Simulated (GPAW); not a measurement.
**Re: plasmons and their dispersion**

Wanted: the plasmon energy of Re and how it moves with q.

Main program and level: GPAW 26.7.0; DFT, PBE, plane-wave PAW (GPAW data sets), scalar-relativistic, RPA, finite momentum transfer.

### 1. Starting point

The structure is hexagonal, space group P6_3/mmc (No. 194). The conventional cell has a = 2.761 Å, b = 2.761 Å, c = 4.458 Å, α = 90.00°, β = 90.00°, γ = 120.00°. Nearest to Re lie 12 Re at 2.74 to 2.76 Å.

### 2. Ground state

First the ground state: is it a metal or has it a gap?

This step: DFT, PBE, plane-wave PAW (GPAW data sets), scalar-relativistic, ground state (GPAW 26.7.0).

File gs.py:

```python
from ase import Atoms
from ase.dft.bandgap import bandgap
from gpaw import GPAW, PW, FermiDirac

atoms = Atoms(['Re', 'Re'],
              cell=[[2.760800000000, 0.000000000000, 0.000000000000],
                    [-1.380400000000, 2.390922934800, 0.000000000000],
                    [0.000000000000, 0.000000000000, 4.458200000000]],
              scaled_positions=[[0.666666666700, 0.333333333300, 0.750000000000],
                                [0.333333333300, 0.666666666700, 0.250000000000]],
              pbc=[True, True, True])
atoms.calc = GPAW(mode=PW(500), xc='PBE', kpts={'size': (9, 9, 5), 'gamma': True},
                  occupations=FermiDirac(0.05), maxiter=150, txt='gs.txt')
print('energy (eV)', atoms.get_potential_energy())
print('Fermi level (eV)', atoms.calc.get_fermi_level())
print('valence electrons', atoms.calc.get_number_of_electrons())
print('gap (eV)', bandgap(atoms.calc, output=None)[0])
print('direct gap (eV)', bandgap(atoms.calc, direct=True, output=None)[0])
atoms.calc.write('gs.gpw')
```

Started as:

```
OMP_NUM_THREADS=1 python gs.py
```

Numbers of over 12 decimals in the logs are rounded to 6 here.

The program printed:

```text
__  _  _
 | _ |_)|_||  |
 |__||  | ||/\| - 26.7.0

Versions:
  Python: 3.12.14
  ASE:    3.29.0
  Numpy:  2.5.5
  Scipy:  1.18.1
  Libxc:  7.0.0

Input parameters:
  mode=PW(ecut=500.0),
  kpts=MonkhorstPack(size=(9, 9, 5), gamma=True),
  maxiter=150,
  occupations=Occupations(name='fermi-dirac', width=0.05, fixmagmom=False),
  xc=XC(name='PBE')

Diagonalizing LCAO Hamiltonian
Converting LCAO to pw mode

          Re

[...]
|          0 |       -28.027 |     2.000 |
|        ... |               |           |
|          5 |       -26.788 |     2.000 |
|          6 |         4.539 |     2.000 |
[...]
|         18 |        24.355 |     0.000 |
|         19 |        31.725 |     0.000 |

No gap
No difference between direct/indirect transitions

--- standard output ---
energy (eV) -23.299616
Fermi level (eV) 14.302421
valence electrons 26.0
gap (eV) 0.0
direct gap (eV) 0.0
[key lines of the parts left out:]
Converged in 10 steps
Free energy:     -23.309315
dipole moment: (-0.000000, -0.000000, -0.000001)  # |e|*Ang
```

Run time: 15 s. Hardware: 1 thread of Arm Neoverse V1, shared host; peak memory 0.14 GiB.

This step gave:

- energy: -23.30 eV
- Fermi energy: 14.30 eV
- electrons: 26

There are states at the Fermi level within the smearing, so the occupations stay smeared.

### 3. Bands for the response

The response needs many more empty bands than the density does.

This step: DFT, PBE, plane-wave PAW (GPAW data sets), scalar-relativistic, bands at fixed density (GPAW 26.7.0).

File nscf.py:

```python
from ase.dft.bandgap import bandgap
from gpaw import GPAW, FermiDirac

calc = GPAW('gs.gpw').fixed_density(kpts={'size': (18, 18, 10), 'gamma': True}, nbands=43, convergence={'bands': 37},
                                    occupations=FermiDirac(0.05), txt='nscf.txt')
print('gap (eV)', bandgap(calc, output=None)[0])
print('direct gap (eV)', bandgap(calc, direct=True, output=None)[0])
print('top band over the Fermi level (eV)', min(calc.get_eigenvalues(kpt=k)[36] for k in range(len(calc.get_ibz_k_points()))) - calc.get_fermi_level())
calc.write('full.gpw', mode='all')
```

Started as:

```
OMP_NUM_THREADS=1 python nscf.py
```

The program printed:

```text
Diagonalizing LCAO Hamiltonian
Converting LCAO to pw mode
convergence criteria:
- Maximum integral of absolute [eigenst]ate change: 4e-08 eV^2 / valence electron
maximum number of iterations: 150

SCF iterations
|iter     |      energy | eigst |  dens |
|iter:   1||             | +3.26 |       |
|iter:   2||             | +1.77 |       |
|iter:   3||             | +0.74 |       |
[...]
|iter:  16||             | -6.03 |       |
|iter:  17||             | -6.79 |       |
|iter:  18||             | -7.43c|       |
SCF steps: 18
  __  _  _
 | _ |_)|_||  |
 |__||  | ||/\| - 26.7.0

Versions:
  Python: 3.12.14
  ASE:    3.29.0
  Numpy:  2.5.5
  Scipy:  1.18.1
  Libxc:  7.0.0

Input parameters:
  mode=PW(ecut=500.0),
  convergence={'bands': 37},
  gpts=array([15, 15, 24]),
  kpts=MonkhorstPack(size=(18, 18, 10), gamma=True),
  maxiter=150,
  nbands=43,
  occupations=Occupations(name='fermi-dirac', width=0.05, fixmagmom=False),
  parallel={},
  xc=XC(name='PBE')

--- standard output ---
gap (eV) 0.0
direct gap (eV) 0.0
top band over the Fermi level (eV) 37.617074
```

It took 5 min on 1 thread; peak memory 0.35 GiB.

### 4. Loss at finite momentum

The inverse dielectric function at finite momentum is what electrons and inelastic X-rays measure.

This step: DFT, PBE, plane-wave PAW (GPAW data sets), scalar-relativistic, RPA, finite momentum transfer (GPAW 26.7.0).

File eels.py:

```python
import numpy as np
from gpaw.response.df import DielectricFunction

df = DielectricFunction('full.gpw', frequencies={'type': 'nonlinear', 'domega0': 0.03, 'omega2': 8},
                        ecut=50,
                        eta=0.15,
                        nbands=37,
                        txt='df.txt')
for i, q_c in enumerate([[0.0555555556, 0.0000000000, 0.0000000000], [0.1666666667, 0.0000000000, 0.0000000000], [0.2222222222, 0.0000000000, 0.0000000000], [0.2777777778, 0.0000000000, 0.0000000000], [0.3333333333, 0.0000000000, 0.0000000000], [0.4444444444, 0.0000000000, 0.0000000000]]):
    df.get_eels_spectrum(xc='RPA', q_c=np.array(q_c), filename=f'eels_{i}.csv')
```

Started as:

```
OMP_NUM_THREADS=1 python eels.py
```

The program printed:

```text
Using integrator: PointIntegrator
NonLinearFrequencyDescriptor(from 0.000 to 83.625 eV, 524 points)
Nonperiodic BCs:  [False False False]
Using integrator: PointIntegrator
NonLinearFrequencyDescriptor(from 0.000 to 83.625 eV, 524 points)
Nonperiodic BCs:  [False False False]
Using integrator: PointIntegrator

Calculating chi0 body with:
    Ground state adapter containing:
    Number of spins: 1
    Number of kpoints: 3240
    Number of irreducible kpoints: 330
    Number of completely occupied states: 10
    Number of partially occupied states: 16

    Linear response parametrization:
    q_c: [0.0555555556, 0.0, 0.0]
    Number of frequency points: 524
    Planewave cutoff: 50.0
    Number of bands: 37
    Number of planewaves: 23
    Broadening (eta): 0.15

Integrating chi0 body.

Symmetries of q_c:
    Direct symmetries (Uq -> q): 2
    Indirect symmetries (TUq -> q): 0
In total 2 allowed symmetries.

1710 groups of equivalent kpoints. 47.222222% reduction.

Integral kind: spectral function
```

Elapsed: 7.1 min, on 1 thread; peak memory 0.22 GiB.

This step gave:

| Item | Value |
| --- | --- |
| centre of weight of the strongest loss peak in the window | 28.68 eV |

The loss function −Im 1/ε(q,E) has structure finer than the step of the table below, so its rows give means over 2 eV, whole bins alone (the curve runs from 0 to 36 eV). Peaks (eV: height): q = 0.15 Å⁻¹ 29.3: 3.53; q = 0.44 Å⁻¹ 29.3: 2.86; q = 0.58 Å⁻¹ 29.5: 2.57; q = 0.73 Å⁻¹ 30.1: 2.13; q = 0.88 Å⁻¹ 30.3: 1.88.

The momentum lies along (0.87, 0.50, 0.00); sum at mesh points, not converged in k. Loss function −Im 1/ε(q,E) against energy loss; means over each step:

```
energy loss (eV)  q = 0.15 Å⁻¹  q = 0.44 Å⁻¹  q = 0.58 Å⁻¹  q = 0.73 Å⁻¹  q = 0.88 Å⁻¹  q = 1.17 Å⁻¹
               2        0.0315        0.0273        0.0263        0.0265        0.0277        0.0307
               4        0.0383        0.0424        0.0444        0.0456        0.0461        0.0463
               6        0.0583        0.0607        0.0674        0.0762        0.0820        0.0898
               8         0.124         0.117         0.114         0.115         0.127         0.153
              10         0.258         0.283         0.282         0.276         0.257         0.225
              12         0.263         0.274         0.304         0.326         0.334         0.299
              14         0.374         0.334         0.305         0.291         0.283         0.273
              16         0.285         0.303         0.296         0.276         0.258         0.248
              18         0.249         0.271         0.286         0.296         0.296         0.275
              20         0.340         0.365         0.369         0.372         0.379         0.380
              22         0.612         0.579         0.578         0.586         0.592         0.567
              24         0.879         0.878         0.852         0.843         0.827         0.829
              26          1.83          1.56          1.44          1.34          1.21         0.967
              28          3.13          2.66          2.29          1.89          1.54         0.975
              30          2.93          2.64          2.40          2.06          1.75          1.16
              32          1.58          1.82          1.85          1.76          1.63          1.26
              34         0.753         0.926          1.10          1.19          1.26          1.14
```

### 5. Summary of results

| Property | Result |
| --- | --- |
| centre of weight of the strongest loss peak in the window (loss at finite momentum, q = 0.15 per Å) | 28.7 eV |

**Reading.** At q = 0.15 Å⁻¹ the loss function has distinct maxima near 13.9 eV, 27.3 eV and 29.3 eV. Loss at finite momentum: the centre of weight of the main loss peak, taken over the points above half height, moves from 28.7 eV at q = 0.15 Å⁻¹ to 30.2 eV at 0.88 Å⁻¹. Heights and fine structure depend on the k-mesh and the broadening typed. Spin-orbit coupling is left out although heavy atoms are present. The window ends at 36 eV, and stronger loss can lie above it. 

[Machine, clock and banner lines and Python warnings are left out of the logs.]

[Logs are printed without paths, hosts, clocks, repeated set-up lines and the standing remarks that a program may print on its own settings, such as how far it seeks lower states.]

[Hosts, paths, dates, database ids (printed as entryN), source tags and the programs' standing remarks are cut or masked in the printed files.]
